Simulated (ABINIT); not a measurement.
# A GW chain in ABINIT: KCl (Pm-3m), part 2 of 3

How does a plane-wave GW calculation on KCl (Pm-3m) run from the first input to the gap?

ABINIT 10.8.3; LDA and many-body steps on it, plane waves. Known limits of the many-body steps: not at the basis limit; coarse k mesh.

So far. Step 2 (Ground state): The gap is indirect, with the least direct gap 0.21 eV higher.

### Step 3. Bands along the symmetry lines

Level of this step: DFT, LDA, plane waves, norm-conserving pseudopotentials (ABINIT).

Levels along a band path, at the cheap level, show where the edges lie and whether the meshes to come will hold them.

Input file run.abi:

```
acell 3*1.0 Angstrom
rprim 
  3.839196000000 0.000000000000 0.000000000000
  0.000000000000 3.839196000000 0.000000000000
  0.000000000000 0.000000000000 3.839196000000
ntypat 2
znucl 19 17
natom 2
typat 1 2
xred 
  0.000000000000 0.000000000000 0.000000000000
  0.500000000000 0.500000000000 0.500000000000
pp_dirpath "pseudos"
pseudos "K.upf, Cl.upf"
ecut 32
iscf -2
irdden 1
kptopt 0
nkpt 50
kpt 
  0.00000000 0.00000000 0.00000000
  0.00000000 0.06250000 0.00000000
  0.00000000 0.12500000 0.00000000
  0.00000000 0.18750000 0.00000000
  0.00000000 0.25000000 0.00000000
  0.00000000 0.31250000 0.00000000
  0.00000000 0.37500000 0.00000000
  0.00000000 0.43750000 0.00000000
  0.00000000 0.50000000 0.00000000
  0.06250000 0.50000000 0.00000000
  0.12500000 0.50000000 0.00000000
  0.18750000 0.50000000 0.00000000
  0.25000000 0.50000000 0.00000000
  0.31250000 0.50000000 0.00000000
  0.37500000 0.50000000 0.00000000
  0.43750000 0.50000000 0.00000000
  0.50000000 0.50000000 0.00000000
  0.43750000 0.43750000 0.00000000
  0.37500000 0.37500000 0.00000000
  0.31250000 0.31250000 0.00000000
  0.25000000 0.25000000 0.00000000
  0.18750000 0.18750000 0.00000000
  0.12500000 0.12500000 0.00000000
  0.06250000 0.06250000 0.00000000
  0.00000000 0.00000000 0.00000000
  0.06250000 0.06250000 0.06250000
  0.12500000 0.12500000 0.12500000
  0.18750000 0.18750000 0.18750000
  0.25000000 0.25000000 0.25000000
  0.31250000 0.31250000 0.31250000
  0.37500000 0.37500000 0.37500000
  0.43750000 0.43750000 0.43750000
  0.50000000 0.50000000 0.50000000
  0.43750000 0.50000000 0.43750000
  0.37500000 0.50000000 0.37500000
  0.31250000 0.50000000 0.31250000
  0.25000000 0.50000000 0.25000000
  0.18750000 0.50000000 0.18750000
  0.12500000 0.50000000 0.12500000
  0.06250000 0.50000000 0.06250000
  0.00000000 0.50000000 0.00000000
  0.50000000 0.50000000 0.50000000
  0.50000000 0.50000000 0.43750000
  0.50000000 0.50000000 0.37500000
  0.50000000 0.50000000 0.31250000
  0.50000000 0.50000000 0.25000000
  0.50000000 0.50000000 0.18750000
  0.50000000 0.50000000 0.12500000
  0.50000000 0.50000000 0.06250000
  0.50000000 0.50000000 0.00000000
istwfk *1
nband 15
nbdbuf 2
tolwfr 1e-08
nstep 40
prtwf 0
prtvol 0
indata_prefix "in"
outdata_prefix "out"
tmpdata_prefix "tmp"
```

Started as:

```bash
> OMP_NUM_THREADS=1 mpirun -n 4 abinit run.abi > log
```

Numbers of over 12 decimals in the logs are rounded to 6 here.

The log of the run:

```text
.Version 10.8.3 of ABINIT. v10.8.2 released Aug 2026.

 Symmetries : space group Pm -3 m (#221); Bravais cP (primitive cubic)
[... echo of the input left out ...]
== DATASET  1 ==================================================================
-   mpi_nproc: 4, omp_nthreads: 1 (-1 if OMP is not activated)

--- !DatasetInfo
iteration_state: {dtset: 1, }
dimensions: {natom: 2, nkpt: 50, mband: 15, nsppol: 1, nspinor: 1, nspden: 1, mpw: 3362, }
cutoff_energies: {ecut:  32.0, pawecutdg:  -1.0, }
electrons: {nelect:   1.60000000E+01, charge:   0.00000000E+00, occopt:   1.00000000E+00, tsmear:   1.00000000E-02, }

 Real(R)+Recip(G) space primitive vectors, cartesian coordinates (Bohr,Bohr^-1):
 R(1)=  7.2550290  0.0000000  0.0000000  G(1)=  0.1378354  0.0000000  0.0000000
 R(2)=  0.0000000  7.2550290  0.0000000  G(2)=  0.0000000  0.1378354  0.0000000
 R(3)=  0.0000000  0.0000000  7.2550290  G(3)=  0.0000000  0.0000000  0.1378354
 Unit cell volume ucvol=  3.8187168E+02 bohr^3
 Angles (23,13,12)=  9.00000000E+01  9.00000000E+01  9.00000000E+01 degrees

 getcut: wavevector=  0.0000  0.0000  0.0000  ngfft=  40  40  40
         ecut(hartree)=     32.000   => boxcut(ratio)=   2.16511

--- Pseudopotential description ------------------------------------------------
- K Generated using ONCVPSP code by D. R. Hamann
- 19.00000   9.00000  180309                  znucl, zion, pspdat
12 -1012 2 -1 2170                            pspcod,pspxc,lmax,lloc,mmax
     nproj     2     2     2
  pspatm : epsatm=    8.21740868
         --- l  ekb(1:nproj) -->
             0   10.940065    0.829722
             1    4.437415    0.568178
             2   -3.386874   -1.066382
 pspatm: atomic psp has been read  and splines computed

- Cl Generated using ONCVPSP code by D. R. Hamann
- 17.00000   7.00000  180309                  znucl, zion, pspdat
12 -1012 2 -1 1016                            pspcod,pspxc,lmax,lloc,mmax
     nproj     2     2     2
  pspatm : epsatm=    8.88507506
         --- l  ekb(1:nproj) -->
[...]
pspatm: atomic psp has been read  and splines computed

--------------------------------------------------------------------------------

================================================================================
 prteigrs : about to open file out_EIG
 Non-SCF case, kpt    1 (  0.00000  0.00000  0.00000), residuals and eigenvalues=
  4.85E-09  6.34E-09  4.28E-09  5.18E-09  6.34E-09  1.88E-09  4.35E-09  6.95E-09
  5.13E-09  3.24E-09  7.18E-09  5.37E-09  9.35E-09  1.16E-07  5.96E-08
 -9.9284E-01 -4.3363E-01 -3.8930E-01 -3.8930E-01 -3.8930E-01  1.8248E-02
  1.8248E-02  1.8248E-02  1.8639E-01  2.5542E-01  2.5542E-01  4.0877E-01
[...]
Non-SCF case, kpt    2 (  0.00000  0.06250  0.00000), residuals and eigenvalues=
  8.67E-09  8.73E-09  2.09E-09  9.53E-09  5.72E-09  9.88E-09  1.44E-09  4.10E-09
[...]
2.70E-09  1.66E-09  2.74E-09  4.09E-09  7.22E-09  7.75E-09  3.98E-09  6.90E-09
  6.52E-09  7.48E-09  8.41E-09  7.05E-10  2.71E-09  3.94E-09  2.61E-06
[...]
Non-SCF case, kpt   49 (  0.50000  0.50000  0.06250), residuals and eigenvalues=
[...]
Non-SCF case, kpt   50 (  0.50000  0.50000  0.00000), residuals and eigenvalues=
[...]
-9.9137E-01 -4.2364E-01 -3.9806E-01 -3.9806E-01 -3.8716E-01 -1.9373E-02
 -1.9373E-02  2.6013E-02  2.3942E-01  2.8218E-01  3.4513E-01  3.4513E-01
[...]
--- !ResultsGS
iteration_state: {dtset: 1, }
comment   : Summary of ground state results
lattice_vectors:
- [  7.2550290,   0.0000000,   0.0000000, ]
- [  0.0000000,   7.2550290,   0.0000000, ]
- [  0.0000000,   0.0000000,   7.2550290, ]
lattice_lengths: [   7.25503,    7.25503,    7.25503, ]
lattice_angles: [ 90.000,  90.000,  90.000, ] # degrees, (23, 13, 12)
lattice_volume:   3.8187168E+02
convergence: {deltae:  0.000E+00, res2:  0.000E+00, residm:  9.992E-09, diffor:  0.000E+00, }
etotal    :  -4.64606587E+01
entropy   :   0.00000000E+00
fermie    :   2.60130862E-02
cartesian_stress_tensor: null
pressure_GPa: null
xred      :
- [  0.0000E+00,   0.0000E+00,   0.0000E+00,  K]
- [  5.0000E-01,   5.0000E-01,   5.0000E-01, Cl]
cartesian_forces: null
force_length_stats: {min: null, max: null, mean: null, }

 Integrated electronic density in atomic spheres:
 ------------------------------------------------
 Atom  Sphere_radius  Integrated_density
[...]
================================================================================

 ----iterations are completed or convergence reached----

 Mean square residual over all n,k,spin=   57.762E-10; max=  99.924E-10
 reduced coordinates (array xred) for    2 atoms
       0.000000000000      0.000000000000      0.000000000000
       0.500000000000      0.500000000000      0.500000000000

 cartesian coordinates (angstrom) at end:
    1      0.000000     0.000000     0.000000
    2      1.919598     1.919598     1.919598
 length scales=  1.889726125908  1.889726125908  1.889726125908 bohr
              =  1.000000000000  1.000000000000  1.000000000000 angstroms
 prteigrs : about to open file out_EIG
 Eigenvalues (hartree) for nkpt=  50  k points:
 kpt#   1, nband= 15, wtk=  1.00000, kpt=  0.0000  0.0000  0.0000 (reduced coord)
[...]
kpt#   2, nband= 15, wtk=  1.00000, kpt=  0.0000  0.0625  0.0000 (reduced coord)
[...]
kpt#   3, nband= 15, wtk=  1.00000, kpt=  0.0000  0.1250  0.0000 (reduced coord)
[...]
kpt#  49, nband= 15, wtk=  1.00000, kpt=  0.5000  0.5000  0.0625 (reduced coord)
  -0.99135   -0.42345   -0.39798   -0.39798   -0.38751   -0.01955   -0.01955    0.02361
   0.24198    0.28624    0.34441    0.34441    0.42465    0.42465    0.46385
 kpt#  50, nband= 15, wtk=  1.00000, kpt=  0.5000  0.5000  0.0000 (reduced coord)
  -0.99137   -0.42364   -0.39806   -0.39806   -0.38716   -0.01937   -0.01937    0.02601
   0.23942    0.28218    0.34513    0.34513    0.42653    0.42654    0.46371

== END DATASET(S) ==============================================================
================================================================================

 -outvars: echo values of variables after computation  --------
            nband          15
             nkpt          50
          spgroup         221
 [... the other variables as echoed above ...]

 Calculation completed.
```

Run time: 11 s. Hardware: 4 MPI ranks of Arm Neoverse V2, shared host; peak memory 0.28 GiB; 43 s of CPU time.

Numbers from this step:

* gap: 4.364 eV
* k of the valence top: 0.5, 0.5, 0
* k of the conduction bottom: 0, 0, 0
* least direct gap: 4.575 eV

The gap is 4.364 eV, as in the run before at this level.

Electronic bands along the path, in eV, zero at the top of the highest filled band; v1 is the highest filled band, c1 the lowest empty one:

```
    point      v4     v3     v2     v1    c1    c2    c3     c4
        Γ  -11.30  -0.21  -0.21  -0.21  4.36  6.24  6.24  10.42
  halfway  -11.24  -1.15  -0.22  -0.22  5.61  6.74  7.31  10.24
        X  -11.16  -1.85  -0.22  -0.22  7.30  7.61  7.90   9.78
  halfway  -11.26  -1.55  -0.78  -0.11  6.69  7.29  8.78   9.37
        M  -11.24  -1.23  -1.23   0.00  5.81  6.97  8.68   8.68
  halfway  -11.21  -1.11  -0.80  -0.17  6.29  7.07  8.09   9.43
        Γ  -11.30  -0.21  -0.21  -0.21  4.36  6.24  6.24  10.42
  halfway  -11.24  -0.94  -0.82  -0.82  7.17  7.99  7.99   8.72
        R  -11.48  -1.37  -1.37  -1.37  8.41  8.41  8.41   9.64
  halfway  -11.38  -1.42  -0.84  -0.69  7.28  7.84  8.08   9.31
        X  -11.16  -1.85  -0.22  -0.22  7.30  7.61  7.90   9.78
jump to R  -11.48  -1.37  -1.37  -1.37  8.41  8.41  8.41   9.64
  halfway  -11.36  -1.30  -1.30  -0.76  6.84  8.35  8.48   8.48
        M  -11.24  -1.23  -1.23   0.00  5.81  6.97  8.68   8.68
```

The electronic bands as a text plot (rows in eV, shown from -8.0 to 9.3 only):

```
    9.0 |           ++++++++            ++ ++     +++      ++  ++
    8.2 |     ++++++        ++          +++++++++++++    ++++++
    7.5 |   +++++++++         +       +++++++    +++++++++ ++ ++
    6.8 | ++++++   +++++++++++++     +                       +  +
    6.1 |++  +       ++++++ ++  +++++ ++                      +++
    5.4 |  ++                 ++     +
    4.6 |++                     +++++
    3.9 |
    3.2 |
    2.5 |
    1.7 |
    1.0 |
    0.3 |            *****
   -0.4 |************     **************            ******   ****
   -1.1 |  ***       **********       ***************     *******
   -1.9 |     *******                                *****
   -2.6 |
   -3.3 |
   -4.0 |
   -4.8 |
   -5.5 |
   -6.2 |
   -6.9 |
   -7.6 |
         Γ      X      M          Γ            R        X|R     M
```

### Step 4. Empty states on the mesh, 4×4×4 mesh, 54 bands

The sums over transitions need many empty states on a uniform mesh; this step solves for them.

Input file run.abi:

```
acell 3*1.0 Angstrom
rprim 
  3.839196000000 0.000000000000 0.000000000000
  0.000000000000 3.839196000000 0.000000000000
  0.000000000000 0.000000000000 3.839196000000
ntypat 2
znucl 19 17
natom 2
typat 1 2
xred 
  0.000000000000 0.000000000000 0.000000000000
  0.500000000000 0.500000000000 0.500000000000
pp_dirpath "pseudos"
pseudos "K.upf, Cl.upf"
ecut 32
ngkpt 4 4 4
nshiftk 1
shiftk 0 0 0
kptopt 1
chksymbreak 0
iscf -2
irdden 1
istwfk *1
nband 54
nbdbuf 4
tolwfr 1e-09
nstep 60
prtvol 0
indata_prefix "in"
outdata_prefix "out"
tmpdata_prefix "tmp"
```

The log of the run:

```text
.Version 10.8.3 of ABINIT. v10.8.2 released Aug 2026.

 Symmetries : space group Pm -3 m (#221); Bravais cP (primitive cubic)
[... echo of the input left out ...]
== DATASET  1 ==================================================================
-   mpi_nproc: 4, omp_nthreads: 1 (-1 if OMP is not activated)

--- !DatasetInfo
iteration_state: {dtset: 1, }
dimensions: {natom: 2, nkpt: 10, mband: 54, nsppol: 1, nspinor: 1, nspden: 1, mpw: 3362, }
cutoff_energies: {ecut:  32.0, pawecutdg:  -1.0, }
electrons: {nelect:   1.60000000E+01, charge:   0.00000000E+00, occopt:   1.00000000E+00, tsmear:   1.00000000E-02, }

 Real(R)+Recip(G) space primitive vectors, cartesian coordinates (Bohr,Bohr^-1):
 R(1)=  7.2550290  0.0000000  0.0000000  G(1)=  0.1378354  0.0000000  0.0000000
 R(2)=  0.0000000  7.2550290  0.0000000  G(2)=  0.0000000  0.1378354  0.0000000
 R(3)=  0.0000000  0.0000000  7.2550290  G(3)=  0.0000000  0.0000000  0.1378354
 Unit cell volume ucvol=  3.8187168E+02 bohr^3
 Angles (23,13,12)=  9.00000000E+01  9.00000000E+01  9.00000000E+01 degrees

 getcut: wavevector=  0.0000  0.0000  0.0000  ngfft=  40  40  40
         ecut(hartree)=     32.000   => boxcut(ratio)=   2.16511

--- Pseudopotential description ------------------------------------------------
- K Generated using ONCVPSP code by D. R. Hamann
- 19.00000   9.00000  180309                  znucl, zion, pspdat
12 -1012 2 -1 2170                            pspcod,pspxc,lmax,lloc,mmax
     nproj     2     2     2
  pspatm : epsatm=    8.21740868
         --- l  ekb(1:nproj) -->
             0   10.940065    0.829722
             1    4.437415    0.568178
             2   -3.386874   -1.066382
 pspatm: atomic psp has been read  and splines computed

- Cl Generated using ONCVPSP code by D. R. Hamann
- 17.00000   7.00000  180309                  znucl, zion, pspdat
12 -1012 2 -1 1016                            pspcod,pspxc,lmax,lloc,mmax
     nproj     2     2     2
  pspatm : epsatm=    8.88507506
         --- l  ekb(1:nproj) -->
[...]
pspatm: atomic psp has been read  and splines computed

--------------------------------------------------------------------------------

================================================================================
 prteigrs : about to open file out_EIG
 Non-SCF case, kpt    1 (  0.00000  0.00000  0.00000), residuals and eigenvalues=
  2.63E-10  5.04E-10  1.42E-10  4.59E-10  9.44E-10  2.81E-10  5.03E-10  7.52E-10
  6.86E-10  1.66E-10  2.38E-10  1.81E-10  3.13E-10  9.33E-10  1.51E-10  3.55E-10
  1.99E-10  4.03E-10  6.93E-10  1.15E-10  2.51E-10  9.20E-10  1.21E-10  3.07E-10
[...]
4.36E-10  8.61E-10  1.73E-09  7.86E-08  1.99E-06  3.47E-05
 -9.9284E-01 -4.3363E-01 -3.8930E-01 -3.8930E-01 -3.8930E-01  1.8248E-02
  1.8248E-02  1.8248E-02  1.8639E-01  2.5542E-01  2.5542E-01  4.0877E-01
[...]
1.6025E+00  1.6025E+00  1.6025E+00  1.7151E+00  1.7151E+00  1.7152E+00
 prteigrs : prtvol=0 or 1, do not print more k-points.

--- !ResultsGS
iteration_state: {dtset: 1, }
comment   : Summary of ground state results
lattice_vectors:
- [  7.2550290,   0.0000000,   0.0000000, ]
- [  0.0000000,   7.2550290,   0.0000000, ]
- [  0.0000000,   0.0000000,   7.2550290, ]
lattice_lengths: [   7.25503,    7.25503,    7.25503, ]
lattice_angles: [ 90.000,  90.000,  90.000, ] # degrees, (23, 13, 12)
lattice_volume:   3.8187168E+02
convergence: {deltae:  0.000E+00, res2:  0.000E+00, residm:  9.967E-10, diffor:  0.000E+00, }
etotal    :  -4.64606587E+01
entropy   :   0.00000000E+00
fermie    :   2.60130862E-02
cartesian_stress_tensor: null
pressure_GPa: null
xred      :
- [  0.0000E+00,   0.0000E+00,   0.0000E+00,  K]
- [  5.0000E-01,   5.0000E-01,   5.0000E-01, Cl]
cartesian_forces: null
force_length_stats: {min: null, max: null, mean: null, }

 Integrated electronic density in atomic spheres:
 ------------------------------------------------
 Atom  Sphere_radius  Integrated_density
[...]
================================================================================

 ----iterations are completed or convergence reached----

 Mean square residual over all n,k,spin=   49.609E-11; max=  99.672E-11
 reduced coordinates (array xred) for    2 atoms
       0.000000000000      0.000000000000      0.000000000000
       0.500000000000      0.500000000000      0.500000000000

 cartesian coordinates (angstrom) at end:
    1      0.000000     0.000000     0.000000
    2      1.919598     1.919598     1.919598
 length scales=  1.889726125908  1.889726125908  1.889726125908 bohr
              =  1.000000000000  1.000000000000  1.000000000000 angstroms
 prteigrs : about to open file out_EIG
 Eigenvalues (hartree) for nkpt=  10  k points:
 kpt#   1, nband= 54, wtk=  0.01563, kpt=  0.0000  0.0000  0.0000 (reduced coord)
[...]
1.09291    1.09291    1.19377    1.19377    1.19377    1.32218    1.32218    1.32218
   1.33140    1.40008    1.40008    1.40008    1.57922    1.58484    1.58484    1.58484
   1.60250    1.60250    1.60250    1.71513    1.71514    1.71520
 prteigrs : prtvol=0 or 1, do not print more k-points.

== END DATASET(S) ==============================================================
================================================================================

 -outvars: echo values of variables after computation  --------
            nband          54
             nkpt          10
          spgroup         221
 [... the other variables as echoed above ...]

 Calculation completed.
```

Elapsed: 12 s, on 4 MPI ranks; peak memory 0.27 GiB.

Numbers from this step:

| Item | Value |
| --- | --- |
| gap | 4.364 eV |
| k of the valence top | 0.5, 0.5, 0 |
| k of the conduction bottom | 0, 0, 0 |
| least direct gap | 4.575 eV |
| k points computed | 10 |
| lowest point of the top converged band, above the valence top | 40.51 eV |

On this mesh the gap is 4.364 eV.

### Step 5. Screening, 4×4×4 mesh, 50 bands, screening to 108.8 eV

The RPA dielectric matrix is built and inverted for each q.

This step: RPA screening on LDA, plane waves, norm-conserving pseudopotentials.

run.abi: that of step 4 with these lines changed.

```diff
@@ -20,10 +20,11 @@
 chksymbreak 0
-iscf -2
-irdden 1
 istwfk *1
-nband 54
-nbdbuf 4
-tolwfr 1e-09
-nstep 60
-prtvol 0
+occopt 1
+irdwfk 1
+optdriver 3
+nband 50
+ecuteps 4
+inclvkb 2
+awtr 1
+symchi 1
 indata_prefix "in"
```

The log of the run:

```text
.Version 10.8.3 of ABINIT. v10.8.2 released Aug 2026.

 Symmetries : space group Pm -3 m (#221); Bravais cP (primitive cubic)
[... echo of the input left out ...]
== DATASET  1 ==================================================================
-   mpi_nproc: 4, omp_nthreads: 1 (-1 if OMP is not activated)

--- !DatasetInfo
iteration_state: {dtset: 1, }
dimensions: {natom: 2, nkpt: 10, mband: 50, nsppol: 1, nspinor: 1, nspden: 1, mpw: 3362, }
cutoff_energies: {ecut:  32.0, pawecutdg:  -1.0, }
electrons: {nelect:   1.60000000E+01, charge:   0.00000000E+00, occopt:   1.00000000E+00, tsmear:   1.00000000E-02, }

 SCREENING: Calculation of the susceptibility and dielectric matrices

 Based on a program developped by R.W. Godby, V. Olevano, G. Onida, and L. Reining.
 Incorporated in ABINIT by V. Olevano, G.-M. Rignanese, and M. Torrent.
.Using double precision arithmetic ; gwpc =  8

[... cell and pseudopotentials left out ...]
--------------------------------------------------------------------------------

 ==== K-mesh for the wavefunctions ====
 Number of points in the irreducible wedge :    10
[... list of points left out ...]
 Together with 48 symmetry operations and time-reversal symmetry
 yields    64 points in the full Brillouin Zone.

 ==== Q-mesh for the screening function ====
 Number of points in the irreducible wedge :    10
[... list of points left out ...]
 Together with 48 symmetry operations and time-reversal symmetry
 yields    64 points in the full Brillouin Zone.

 setmesh: FFT mesh size selected  =    25x   25x   25
          total number of points  =        15625

 vcoul_init : cutoff-mode = AUXILIARY_FUNCTION
 q-points for optical limit:   1
     1)      0.000010    0.000020    0.000030

- screening: taking advantage of time-reversal symmetry
- Maximum band index for partially occupied states nbvw = 8
- Remaining bands to be divided among processors   nbcw = 42
- Number of bands treated by each node ~10

 Number of electrons calculated from density =   16.0000; Expected =   16.0000
 average of density, n =  0.041899
 r_s =    1.7861
 omega_plasma =   19.7450 [eV]

 calculating chi0 at frequencies [eV] :
  1    0.000000E+00    0.000000E+00
  2    0.000000E+00    1.974499E+01

--------------------------------------------------------------------------------
  q-point number  1        q = ( 0.000000, 0.000000, 0.000000) [r.l.u.]
--------------------------------------------------------------------------------
[... chi0 elements left out ...]
 For q-point:  0.000010 0.000020 0.000030
  dielectric constant =   2.5304
  dielectric constant without local fields =   2.9813

  Average fulfillment of the sum rule on Im[epsilon] for q-point    1 :     55.39  [%]
[... wings left out ...]
  q-point number  2        q = ( 0.250000, 0.000000, 0.000000) [r.l.u.]
--------------------------------------------------------------------------------
[... chi0 elements left out ...]
  Average fulfillment of the sum rule on Im[epsilon] for q-point    2 :     70.73  [%]

 [... 8 further q-points ...]
```

The job ended after 6.8 s (4 MPI ranks; peak memory 0.53 GiB).

This step gave:

- ε∞ with local fields, on this mesh, along the program's q direction: 2.530
- the same without local fields: 2.981
- plasma frequency: 19.75 eV
- plane waves in the screening matrix: 147

Local fields lower ε∞ by 15 %. On a Γ-centred mesh this coarse the value itself is usually too large, while a short band sum pulls it down.

(Continued in part 3 of 3.)

[Paths, hosts, dates, memory and timing lines, banners, echoed tables and standing remarks are left out of the program output.]

[Logs are printed without paths, hosts, clocks, repeated set-up lines and the standing remarks that a program may print on its own settings, such as how far it seeks lower states.]

[Runs of the session that timed out or met a known fault of the program may be left out.]

[Hosts, paths, dates, database ids (printed as entryN), source tags and the programs' standing remarks are cut or masked in the printed files.]

[G0W0 gaps are taken among the corrected bands and points alone; a level outside them can change the order at an edge.]

[Where the unnamed code stands beside ABINIT at settings called matched, ABINIT's density can come from a denser mesh and the files from another edition; pairs whose starting gaps differed by over 0.03 eV were left out, so agreement reads better than it is.]
